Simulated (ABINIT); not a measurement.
**Excitons of MgF2 (Sellaite) on ever denser meshes**

Aim: the absorption spectrum of MgF2 (Sellaite) with electron-hole interaction, and what each part of the kernel does.

Method: PBE and many-body steps on it, plane waves, in ABINIT 10.8.3.

This is a report of a sequence of runs, with most program output left out.

**1. Set-up**

It takes space group P4_2/mnm (No. 136, tetragonal). The conventional cell has a = 4.625 Å, b = 4.625 Å, c = 3.052 Å, α = 90.00°, β = 90.00°, γ = 90.00°. Nearest to Mg lie 6 F at 1.98 to 2.00 Å. Nearest to F lie 3 Mg at 1.98 to 2.00 Å. Farther neighbours and most contacts between anions are not listed.

Coordinates:

```cif
data_structure
_symmetry_space_group_name_H-M 'P 1'
_symmetry_Int_Tables_number 1
_cell_length_a 4.6250
_cell_length_b 4.6250
_cell_length_c 3.0520
_cell_angle_alpha 90.000
_cell_angle_beta 90.000
_cell_angle_gamma 90.000
_cell_volume 65.28
loop_
_atom_site_label
_atom_site_type_symbol
_atom_site_fract_x
_atom_site_fract_y
_atom_site_fract_z
_atom_site_occupancy
Mg1 Mg 0.00000 0.00000 0.00000 1
Mg2 Mg 0.50000 0.50000 0.50000 1
F3 F 0.30300 0.30300 0.00000 1
F4 F 0.19700 0.80300 0.50000 1
F5 F 0.69700 0.69700 0.00000 1
F6 F 0.80300 0.19700 0.50000 1
```

The cell and positions come from the Crystallography Open Database and are kept as given unless a step says otherwise.

**2. Empty states on the mesh, 4×4×4 mesh, 111 bands**

This step: ABINIT 10.8.3; DFT, PBE, plane waves, norm-conserving pseudopotentials.

The sums over transitions need many empty states on a uniform mesh; this step solves for them.

Input file run.abi:

```
acell 3*1.0 Angstrom
rprim 
  4.625000000000 0.000000000000 0.000000000000
  0.000000000000 4.625000000000 0.000000000000
  0.000000000000 0.000000000000 3.052000000000
ntypat 2
znucl 12 9
natom 6
typat 1 1 2 2 2 2
xred 
  0.000000000000 0.000000000000 0.000000000000
  0.500000000000 0.500000000000 0.500000000000
  0.303000000000 0.303000000000 0.000000000000
  0.197000000000 0.803000000000 0.500000000000
  0.697000000000 0.697000000000 0.000000000000
  0.803000000000 0.197000000000 0.500000000000
pp_dirpath "pseudos"
pseudos "Mg.upf, F.upf"
ecut 38
ngkpt 4 4 4
nshiftk 1
shiftk 0 0 0
kptopt 1
chksymbreak 0
iscf -2
irdden 1
istwfk *1
nband 111
nbdbuf 10
tolwfr 1e-09
nstep 60
prtvol 0
indata_prefix "in"
outdata_prefix "out"
tmpdata_prefix "tmp"
```

Launch:

```bash
OMP_NUM_THREADS=1 mpirun -n 4 abinit run.abi > log
```

Elapsed: 73 s, on 4 MPI ranks of Arm Neoverse V1, shared host; peak memory 0.43 GiB.

This step gave:

```
gap                                                           : 7.152 eV
k of the valence top                                          : 0, 0, 0
k of the conduction bottom                                    : 0, 0, 0
least direct gap                                              : 7.152 eV
k points computed                                             : 18
lowest point of the top converged band, above the valence top : 61.4074 eV
```

On this mesh the gap is 7.152 eV.

The density comes from a self-consistent run that is not shown.

**3. Screening, 4×4×4 mesh, 101 bands, screening to 130.6 eV**

The RPA dielectric matrix is built and inverted for each q.

This step: RPA screening on PBE, plane waves, norm-conserving pseudopotentials.

run.abi: that of step 2 with these lines changed.

```diff
@@ -24,10 +24,11 @@
 chksymbreak 0
-iscf -2
-irdden 1
 istwfk *1
-nband 111
-nbdbuf 10
-tolwfr 1e-09
-nstep 60
-prtvol 0
+occopt 1
+irdwfk 1
+optdriver 3
+nband 101
+ecuteps 4.8
+inclvkb 2
+awtr 1
+symchi 1
 indata_prefix "in"
```

The job ended after 3.6 min (4 MPI ranks; peak memory 2.1 GiB).

This step gave:

```yaml
eps_infinity_with_local_fields_on_this_mesh_along_the_program_s_q_direction: 1.941
the_same_without_local_fields: 2.034
plasma_frequency: 31.84 eV
plane_waves_in_the_screening_matrix: 217
```

Local fields lower ε∞ by 5 %. On a Γ-centred mesh this coarse the value itself is usually too large, while a short band sum pulls it down.

**4. Self-energy, 4×4×4 mesh, 101 bands, screening to 130.6 eV**

The self-energy is evaluated for the states that the input lists, and the levels follow from it, in one-shot runs by the linearised quasiparticle equation.

This step: G0W0 on PBE, plane waves, norm-conserving pseudopotentials.

run.abi: that of step 3 with these lines changed.

```diff
@@ -27,8 +27,15 @@
 irdwfk 1
-optdriver 3
+optdriver 4
 nband 101
+gwcalctyp 0
+ecutsigx 38
+symsigma 1
+nkptgw 1
+kptgw 
+  0.0000000000 0.0000000000 0.0000000000
+bdgw 
+  22 27
 ecuteps 4.8
-inclvkb 2
-awtr 1
-symchi 1
+irdscr 1
+ppmodel 1
 indata_prefix "in"
```

It took 11 s on 4 MPI ranks; peak memory 1.4 GiB; 44 s of CPU time.

Numbers from this step:

- G0W0 gap on the points computed: 11.14 eV
- starting gap on the mesh: 7.152 eV
- k of the valence top: 0, 0, 0
- k of the conduction bottom: 0, 0, 0
- least direct G0W0 gap on the computed points: 11.14 eV

The gap on the mesh goes from 7.15 eV to 11.14 eV, a correction of +3.99 eV.

The gap opens by 3.985 eV; the next steps shift the empty bands rigidly by 3.985 eV.

**5. Dielectric constant by perturbation theory**

ε∞ sets how strongly the crystal screens. Perturbation theory gives it with local fields and without a sum over empty bands.

This step: DFT, PBE, linear response to an electric field, plane waves, norm-conserving pseudopotentials.

run.abi: that of step 4 with these lines changed.

```diff
@@ -19,23 +19,31 @@
 ecut 38
-ngkpt 4 4 4
+ngkpt 6 6 8
 nshiftk 1
-shiftk 0 0 0
-kptopt 1
+shiftk 0.5 0.5 0.5
 chksymbreak 0
+ndtset 3
+nband 24
+occopt 1
 istwfk *1
-occopt 1
-irdwfk 1
-optdriver 4
-nband 101
-gwcalctyp 0
-ecutsigx 38
-symsigma 1
-nkptgw 1
-kptgw 
-  0.0000000000 0.0000000000 0.0000000000
-bdgw 
-  22 27
-ecuteps 4.8
-irdscr 1
-ppmodel 1
+nstep 60
+tolwfr1 1e-18
+iscf2 -3
+rfelfd2 2
+kptopt2 2
+getwfk2 1
+tolwfr2 1e-18
+rfelfd3 3
+kptopt3 2
+getwfk3 1
+getddk3 2
+tolvrs3 1e-08
+rfdir 1 1 1
+nqpt2 1
+nqpt3 1
+qpt 0 0 0
+prtwf3 0
+prtden 0
+optforces1 0
+optstress1 0
+kptopt1 1
 indata_prefix "in"
```

Wall time 12 min (4 MPI ranks); peak memory 1.2 GiB.

The field response gives a mean ε∞ of 2.01, which the model screening below takes as its input.

**6. Excitons**

Light makes an electron and a hole together. The Bethe-Salpeter equation adds their screened attraction and their exchange, in a window of bands around the gap.

This step: Bethe-Salpeter equation on PBE with a scissors shift, plane waves, norm-conserving pseudopotentials.

run.abi: that of step 5 with these lines changed.

```diff
@@ -19,31 +19,25 @@
 ecut 38
-ngkpt 6 6 8
+ngkpt 4 4 4
 nshiftk 1
-shiftk 0.5 0.5 0.5
+shiftk 0 0 0
+kptopt 1
 chksymbreak 0
-ndtset 3
-nband 24
+istwfk *1
 occopt 1
-istwfk *1
-nstep 60
-tolwfr1 1e-18
-iscf2 -3
-rfelfd2 2
-kptopt2 2
-getwfk2 1
-tolwfr2 1e-18
-rfelfd3 3
-kptopt3 2
-getwfk3 1
-getddk3 2
-tolvrs3 1e-08
-rfdir 1 1 1
-nqpt2 1
-nqpt3 1
-qpt 0 0 0
-prtwf3 0
-prtden 0
-optforces1 0
-optstress1 0
-kptopt1 1
+irdwfk 1
+optdriver 99
+bs_calctype 1
+mbpt_sciss 3.985 eV
+bs_loband 15
+nband 26
+bs_exchange_term 1
+bs_coulomb_term 11
+bs_coupling 0
+bs_algorithm 1
+bs_freq_mesh 0 14 0.1 eV
+zcut 0.1 eV
+ecuteps 3
+ecutwfn 19
+inclvkb 2
+irdscr 1
 indata_prefix "in"
```

Wall time 62 s (4 MPI ranks); peak memory 0.58 GiB.

Numbers from this step:

```yaml
direct_gap_of_the_transition_levels: 11.14 eV
transitions_in_the_window: 1280
first_strong_exciton_over_a_fiftieth_of_the_strongest_listed: 9.846 eV
lowest_state: 9.463 eV
binding_of_the_lowest_state_below_the_direct_gap: 1.674 eV
coulomb_term_of_one_mesh_cell: 1.308 eV
```

The binding is 1.3 times the screened Coulomb term of one mesh cell (1.31 eV), so it is not shown settled.

The lowest state lies at 9.463 eV, 1.674 eV under the direct gap.

Lines within 3 meV are set at the lowest of them, and the highest group, which the list may cut short, is left out. Exciton lines, with heights relative to the strongest:

```tsv
position (eV)	lines merged	oscillator strength, relative
9.463	1	0.0
9.846	1	83
9.850	1	80
10.203	1	100
10.493	1	0.0
10.618	2	0.0
10.791	1	2.3
10.795	1	3.2
10.844	2	58
10.970	1	0.0
11.000	1	0.1
11.043	1	0.0
11.216	1	35
```

The ε₂ has structure finer than the step of the table below, so its rows give means over 0.5 eV, whole bins alone (the curve runs from 0 to 13.9 eV). Peaks (eV: height): BSE 9.90: 3.08, 10.20: 2.53, 10.80: 1.36, 11.20: 1.01, 11.80: 1.03; no electron-hole interaction 12.20: 0.524, 12.70: 0.945, 13.40: 0.781; Kohn-Sham, no shift 9.90: 1.68, 10.40: 1.54, 11.10: 1.05, 11.60: 1.26, 12.00: 1.16, 13.00: 1.21, 13.50: 1.34.

Mean over the three Cartesian directions of q; broadening 0.1 eV; transition window only. Limits: finite bands, cutoff and mesh; coarse k mesh; exciton not shown settled in the k mesh. Table of ε₂ by photon energy; means over each step:

```tsv
photon energy (eV)	BSE	no electron-hole interaction	Kohn-Sham, no shift
0.5	2.2e-4	1.0e-4	2.8e-4
1.0	4.6e-4	2.0e-4	5.6e-4
1.5	6.9e-4	3.2e-4	8.7e-4
2.0	9.6e-4	4.3e-4	0.00120
2.5	0.00125	5.5e-4	0.00157
3.0	0.00158	6.7e-4	0.002
3.5	0.00195	8.2e-4	0.00251
4.0	0.00240	9.8e-4	0.00317
4.5	0.00295	0.00115	0.00398
5.0	0.00364	0.00135	0.00509
5.5	0.00453	0.00158	0.00673
6.0	0.00571	0.00184	0.00937
6.5	0.00737	0.00215	0.0146
7.0	0.00983	0.00253	0.0359
7.5	0.0137	0.00300	0.187
8.0	0.0208	0.00363	0.263
8.5	0.0358	0.00440	0.497
9.0	0.0819	0.00551	0.530
9.5	0.596	0.00713	0.634
10.0	2.22	0.00979	0.949
10.5	0.812	0.0151	1.07
11.0	0.930	0.0382	0.718
11.5	0.729	0.188	0.899
12.0	0.656	0.273	0.829
12.5	0.553	0.503	0.763
13.0	0.432	0.528	1.01
13.5	0.406	0.642	0.978
```

**7. Model screening**

run.abi: that of step 6 with these lines changed.

```diff
@@ -30,6 +30,6 @@
 mbpt_sciss 3.985 eV
-bs_loband 15
-nband 26
+bs_loband 23
+nband 25
 bs_exchange_term 1
-bs_coulomb_term 11
+bs_coulomb_term 21
 bs_coupling 0
@@ -41,3 +41,4 @@
 inclvkb 2
-irdscr 1
+mdf_epsinf 2.01
+irdden 1
 indata_prefix "in"
```

Wall time 5.3 s (4 MPI ranks); peak memory 0.49 GiB; 20 s of CPU time.

This step gave:

```yaml
direct_gap_of_the_transition_levels: 11.14 eV
transitions_in_the_window: 128
first_strong_exciton_over_a_fiftieth_of_the_strongest_listed: 10.20 eV
lowest_state: 9.669 eV
binding_of_the_lowest_state_below_the_direct_gap: 1.468 eV
coulomb_term_of_one_mesh_cell: 1.261 eV
```

The binding is 1.2 times the screened Coulomb term of one mesh cell (1.26 eV), so it is not shown settled.

The lowest state lies at 9.669 eV, 1.468 eV under the direct gap.

**8. Empty states on the mesh, 4×4×6 mesh, 36 bands**

This step: DFT, PBE, plane waves, norm-conserving pseudopotentials.

run.abi: that of step 7 with these lines changed.

```diff
@@ -19,3 +19,3 @@
 ecut 38
-ngkpt 4 4 4
+ngkpt 4 4 6
 nshiftk 1
@@ -24,21 +24,10 @@
 chksymbreak 0
+iscf -2
+irdden 1
 istwfk *1
-occopt 1
-irdwfk 1
-optdriver 99
-bs_calctype 1
-mbpt_sciss 3.985 eV
-bs_loband 23
-nband 25
-bs_exchange_term 1
-bs_coulomb_term 21
-bs_coupling 0
-bs_algorithm 1
-bs_freq_mesh 0 14 0.1 eV
-zcut 0.1 eV
-ecuteps 3
-ecutwfn 19
-inclvkb 2
-mdf_epsinf 2.01
-irdden 1
+nband 36
+nbdbuf 4
+tolwfr 1e-09
+nstep 60
+prtvol 0
 indata_prefix "in"
```

Wall time 22 s (4 MPI ranks); peak memory 0.32 GiB; 86 s of CPU time.

Numbers from this step:

- gap: 7.152 eV
- k of the valence top: 0, 0, 0
- k of the conduction bottom: 0, 0, 0
- least direct gap: 7.152 eV
- k points computed: 24
- lowest point of the top converged band, above the valence top: 15.09 eV

On this mesh the gap is 7.152 eV.

**9. k mesh (4×4×6)**

This step: Bethe-Salpeter equation on PBE with a scissors shift, plane waves, norm-conserving pseudopotentials.

run.abi: that of step 8 with these lines changed.

```diff
@@ -24,10 +24,21 @@
 chksymbreak 0
-iscf -2
+istwfk *1
+occopt 1
+irdwfk 1
+optdriver 99
+bs_calctype 1
+mbpt_sciss 3.985 eV
+bs_loband 23
+nband 25
+bs_exchange_term 1
+bs_coulomb_term 21
+bs_coupling 0
+bs_algorithm 1
+bs_freq_mesh 0 14 0.1 eV
+zcut 0.1 eV
+ecuteps 3
+ecutwfn 19
+inclvkb 2
+mdf_epsinf 2.01
 irdden 1
-istwfk *1
-nband 36
-nbdbuf 4
-tolwfr 1e-09
-nstep 60
-prtvol 0
 indata_prefix "in"
```

Run time: 6.4 s. Hardware: 4 MPI ranks; peak memory 0.59 GiB.

This step gave:

- direct gap of the transition levels: 11.14 eV
- transitions in the window: 192
- first strong exciton (over a fiftieth of the strongest listed): 10.30 eV
- lowest state: 9.729 eV
- binding of the lowest state below the direct gap: 1.408 eV
- Coulomb term of one mesh cell: 1.102 eV

The binding is 1.3 times the screened Coulomb term of one mesh cell (1.10 eV), so it is not shown settled.

The lowest state lies at 9.729 eV, 1.408 eV under the direct gap.

The ε₂ has structure finer than the step of the table below, so its rows give means over 0.5 eV, whole bins alone (the curve runs from 0 to 13.9 eV). Peaks (eV: height): BSE 10.30: 0.387, 10.90: 0.870, 11.80: 0.547, 12.60: 0.237, 13.70: 0.427; no electron-hole interaction 12.30: 0.421, 13.00: 0.787, 13.70: 0.396; Kohn-Sham, no shift 8.30: 0.438, 9.00: 0.749, 9.70: 0.432, 10.50: 0.339, 10.90: 0.442, 12.30: 0.153, 13.00: 0.149.

Mean over the three Cartesian directions of q; broadening 0.1 eV; transition window only. Limits: finite bands, cutoff and mesh; exciton not shown settled in the k mesh. ε₂ against photon energy; means over each step:

```tsv
photon energy (eV)	BSE	no electron-hole interaction	Kohn-Sham, no shift
0.5	4.7e-5	2.0e-5	7.7e-5
1.0	8.2e-5	6.7e-5	1.6e-4
1.5	1.3e-4	6.8e-5	2.5e-4
2.0	1.9e-4	1.2e-4	3.7e-4
2.5	2.3e-4	1.3e-4	4.8e-4
3.0	3.1e-4	1.9e-4	6.2e-4
3.5	4.0e-4	2.1e-4	7.8e-4
4.0	4.7e-4	2.9e-4	1.0e-3
4.5	5.7e-4	3.4e-4	0.00128
5.0	6.9e-4	3.9e-4	0.00168
5.5	8.3e-4	4.6e-4	0.00230
6.0	0.00102	5.3e-4	0.00326
6.5	0.00130	6.3e-4	0.00525
7.0	0.00165	7.5e-4	0.0129
7.5	0.00215	9.2e-4	0.0618
8.0	0.00296	0.00113	0.131
8.5	0.00431	0.00140	0.217
9.0	0.00702	0.00180	0.398
9.5	0.0146	0.00239	0.241
10.0	0.0909	0.00339	0.154
10.5	0.253	0.00543	0.253
11.0	0.547	0.0136	0.380
11.5	0.190	0.0619	0.127
12.0	0.228	0.141	0.0870
12.5	0.133	0.210	0.0923
13.0	0.117	0.400	0.114
13.5	0.281	0.244	0.0451
```

The window of bands is narrower than in the first exciton run, so this row is not like for like with it.

**10. Empty states on the mesh, 6×6×8 mesh, 36 bands**

This step: DFT, PBE, plane waves, norm-conserving pseudopotentials.

run.abi: that of step 9 with these lines changed.

```diff
@@ -19,3 +19,3 @@
 ecut 38
-ngkpt 4 4 6
+ngkpt 6 6 8
 nshiftk 1
@@ -24,21 +24,10 @@
 chksymbreak 0
+iscf -2
+irdden 1
 istwfk *1
-occopt 1
-irdwfk 1
-optdriver 99
-bs_calctype 1
-mbpt_sciss 3.985 eV
-bs_loband 23
-nband 25
-bs_exchange_term 1
-bs_coulomb_term 21
-bs_coupling 0
-bs_algorithm 1
-bs_freq_mesh 0 14 0.1 eV
-zcut 0.1 eV
-ecuteps 3
-ecutwfn 19
-inclvkb 2
-mdf_epsinf 2.01
-irdden 1
+nband 36
+nbdbuf 4
+tolwfr 1e-09
+nstep 60
+prtvol 0
 indata_prefix "in"
```

Run time: 40 s. Hardware: 4 MPI ranks; peak memory 0.39 GiB.

This step gave:

| Quantity | Value |
| --- | --- |
| gap | 7.152 eV |
| k of the valence top | 0, 0, 0 |
| k of the conduction bottom | 0, 0, 0 |
| least direct gap | 7.152 eV |
| k points computed | 50 |
| lowest point of the top converged band, above the valence top | 15.09 eV |

On this mesh the gap is 7.152 eV.

**11. k mesh (6×6×8)**

This step: Bethe-Salpeter equation on PBE with a scissors shift, plane waves, norm-conserving pseudopotentials.

run.abi: that of step 10 with these lines changed.

```diff
@@ -24,10 +24,21 @@
 chksymbreak 0
-iscf -2
+istwfk *1
+occopt 1
+irdwfk 1
+optdriver 99
+bs_calctype 1
+mbpt_sciss 3.985 eV
+bs_loband 23
+nband 25
+bs_exchange_term 1
+bs_coulomb_term 21
+bs_coupling 0
+bs_algorithm 1
+bs_freq_mesh 0 14 0.1 eV
+zcut 0.1 eV
+ecuteps 3
+ecutwfn 19
+inclvkb 2
+mdf_epsinf 2.01
 irdden 1
-istwfk *1
-nband 36
-nbdbuf 4
-tolwfr 1e-09
-nstep 60
-prtvol 0
 indata_prefix "in"
```

The job ended after 20 s (4 MPI ranks; peak memory 1 GiB; 77 s of CPU time).

Numbers from this step:

| Item | Value |
| --- | --- |
| direct gap of the transition levels | 11.14 eV |
| transitions in the window | 576 |
| first strong exciton (over a fiftieth of the strongest listed) | 10.54 eV |
| lowest state | 9.805 eV |
| binding of the lowest state below the direct gap | 1.332 eV |
| Coulomb term of one mesh cell | 0.7641 eV |

The binding is 1.7 times the screened Coulomb term of one mesh cell (0.76 eV), so it is not shown settled.

The lowest state lies at 9.805 eV, 1.332 eV under the direct gap.

The ε₂ has structure finer than the step of the table below, so its rows give means over 0.25 eV, whole bins alone (the curve runs from 0 to 13.9 eV). Peaks (eV: height): BSE 10.800: 0.766, 11.400: 0.365, 11.900: 0.284, 12.300: 0.305, 13.400: 0.220; no electron-hole interaction 12.300: 0.329, 12.700: 0.274, 13.100: 0.346, 13.500: 0.464; Kohn-Sham, no shift 8.300: 0.327, 8.700: 0.284, 9.200: 0.355, 9.500: 0.467, 10.300: 0.384, 11.200: 0.326, 11.800: 0.204.

Mean over the three Cartesian directions of q; broadening 0.1 eV; transition window only. Limits: finite bands, cutoff and mesh; exciton not shown settled in the k mesh. The ε₂ by photon energy; means over each step:

```tsv
photon energy (eV)	BSE	no electron-hole interaction	Kohn-Sham, no shift
0.25	1.0e-5	0	3.3e-5
0.50	6.3e-5	1.2e-5	7.0e-5
0.75	6.7e-5	6.2e-5	1.2e-4
1.00	7.0e-5	6.7e-5	1.5e-4
1.25	1.2e-4	6.7e-5	2.0e-4
1.50	1.3e-4	6.7e-5	2.6e-4
1.75	1.5e-4	1.0e-4	3.0e-4
2.00	2.0e-4	1.3e-4	3.4e-4
2.25	2.0e-4	1.3e-4	4.1e-4
2.50	2.3e-4	1.3e-4	4.9e-4
2.75	2.7e-4	1.5e-4	5.6e-4
3.00	3.0e-4	2.0e-4	6.3e-4
3.25	3.3e-4	2.0e-4	7.2e-4
3.50	3.7e-4	2.0e-4	8.0e-4
3.75	4.0e-4	2.5e-4	8.9e-4
4.00	4.6e-4	2.7e-4	0.00101
4.25	5.1e-4	2.7e-4	0.00112
4.50	5.8e-4	3.2e-4	0.00127
4.75	6.3e-4	3.3e-4	0.00145
5.00	7.0e-4	3.8e-4	0.00168
5.25	7.5e-4	4.3e-4	0.00195
5.50	8.3e-4	4.7e-4	0.00228
5.75	9.3e-4	5.0e-4	0.00269
6.00	0.00103	5.6e-4	0.00324
6.25	0.00116	5.9e-4	0.00399
6.50	0.00127	6.4e-4	0.00510
6.75	0.00143	7.0e-4	0.00681
7.00	0.00162	7.7e-4	0.0102
7.25	0.00185	8.5e-4	0.0209
7.50	0.00211	9.3e-4	0.0505
7.75	0.00245	0.00102	0.114
8.00	0.00290	0.00112	0.166
8.25	0.00345	0.00124	0.258
8.50	0.00416	0.00140	0.211
8.75	0.00517	0.00158	0.234
9.00	0.00658	0.00180	0.224
9.25	0.00875	0.00207	0.317
9.50	0.0123	0.00240	0.374
9.75	0.0190	0.00280	0.257
10.00	0.0349	0.00335	0.211
10.25	0.0982	0.00413	0.322
10.50	0.409	0.00525	0.306
10.75	0.608	0.00702	0.119
11.00	0.431	0.0105	0.201
11.25	0.286	0.0224	0.293
11.50	0.258	0.0519	0.148
11.75	0.222	0.121	0.169
12.00	0.199	0.167	0.115
12.25	0.233	0.262	0.0817
12.50	0.185	0.212	0.0681
12.75	0.166	0.229	0.107
13.00	0.111	0.233	0.103
13.25	0.147	0.317	0.0704
13.50	0.162	0.372	0.0433
13.75	0.105	0.252	0.0229
```

The window of bands is narrower than in the first exciton run, so this row is not like for like with it.

**12. Empty states on the mesh, 6×6×10 mesh, 36 bands**

This step: DFT, PBE, plane waves, norm-conserving pseudopotentials.

run.abi: that of step 11 with these lines changed.

```diff
@@ -19,3 +19,3 @@
 ecut 38
-ngkpt 6 6 8
+ngkpt 6 6 10
 nshiftk 1
@@ -24,21 +24,10 @@
 chksymbreak 0
+iscf -2
+irdden 1
 istwfk *1
-occopt 1
-irdwfk 1
-optdriver 99
-bs_calctype 1
-mbpt_sciss 3.985 eV
-bs_loband 23
-nband 25
-bs_exchange_term 1
-bs_coulomb_term 21
-bs_coupling 0
-bs_algorithm 1
-bs_freq_mesh 0 14 0.1 eV
-zcut 0.1 eV
-ecuteps 3
-ecutwfn 19
-inclvkb 2
-mdf_epsinf 2.01
-irdden 1
+nband 36
+nbdbuf 4
+tolwfr 1e-09
+nstep 60
+prtvol 0
 indata_prefix "in"
```

It took 46 s on 4 MPI ranks; peak memory 0.42 GiB.

This step gave:

```yaml
gap: 7.152 eV
k_of_the_valence_top: 0, 0, 0
k_of_the_conduction_bottom: 0, 0, 0
least_direct_gap: 7.152 eV
k_points_computed: 60
lowest_point_of_the_top_converged_band_above_the_valence_top: 15.09 eV
```

On this mesh the gap is 7.152 eV.

**13. k mesh (6×6×10)**

This step: Bethe-Salpeter equation on PBE with a scissors shift, plane waves, norm-conserving pseudopotentials.

run.abi: that of step 12 with these lines changed.

```diff
@@ -24,10 +24,21 @@
 chksymbreak 0
-iscf -2
+istwfk *1
+occopt 1
+irdwfk 1
+optdriver 99
+bs_calctype 1
+mbpt_sciss 3.985 eV
+bs_loband 23
+nband 25
+bs_exchange_term 1
+bs_coulomb_term 21
+bs_coupling 0
+bs_algorithm 1
+bs_freq_mesh 0 14 0.1 eV
+zcut 0.1 eV
+ecuteps 3
+ecutwfn 19
+inclvkb 2
+mdf_epsinf 2.01
 irdden 1
-istwfk *1
-nband 36
-nbdbuf 4
-tolwfr 1e-09
-nstep 60
-prtvol 0
 indata_prefix "in"
```

It took 27 s on 4 MPI ranks; peak memory 1.2 GiB.

This step gave:

```
direct gap of the transition levels                            : 11.14 eV
transitions in the window                                      : 720
first strong exciton (over a fiftieth of the strongest listed) : 10.59 eV
lowest state                                                   : 9.810 eV
binding of the lowest state below the direct gap               : 1.327 eV
Coulomb term of one mesh cell                                  : 0.7093 eV
```

The binding is 1.9 times the screened Coulomb term of one mesh cell (0.71 eV), so it is not shown settled.

The lowest state lies at 9.810 eV, 1.327 eV under the direct gap.

The window of bands is narrower than in the first exciton run, so this row is not like for like with it.

[end of part 1 of 2]

[Paths, hosts, dates, memory and timing lines, banners, echoed tables and standing remarks are left out of the program output.]

[Logs are printed without paths, hosts, clocks, repeated set-up lines and the standing remarks that a program may print on its own settings, such as how far it seeks lower states.]

[Runs of the session that timed out or met a known fault of the program may be left out.]

[Hosts, paths, dates, database ids (printed as entryN), source tags and the programs' standing remarks are cut or masked in the printed files.]

[G0W0 gaps are taken among the corrected bands and points alone; a level outside them can change the order at an edge.]

[Where the unnamed code stands beside ABINIT at settings called matched, ABINIT's density can come from a denser mesh and the files from another edition; pairs whose starting gaps differed by over 0.03 eV were left out, so agreement reads better than it is.]
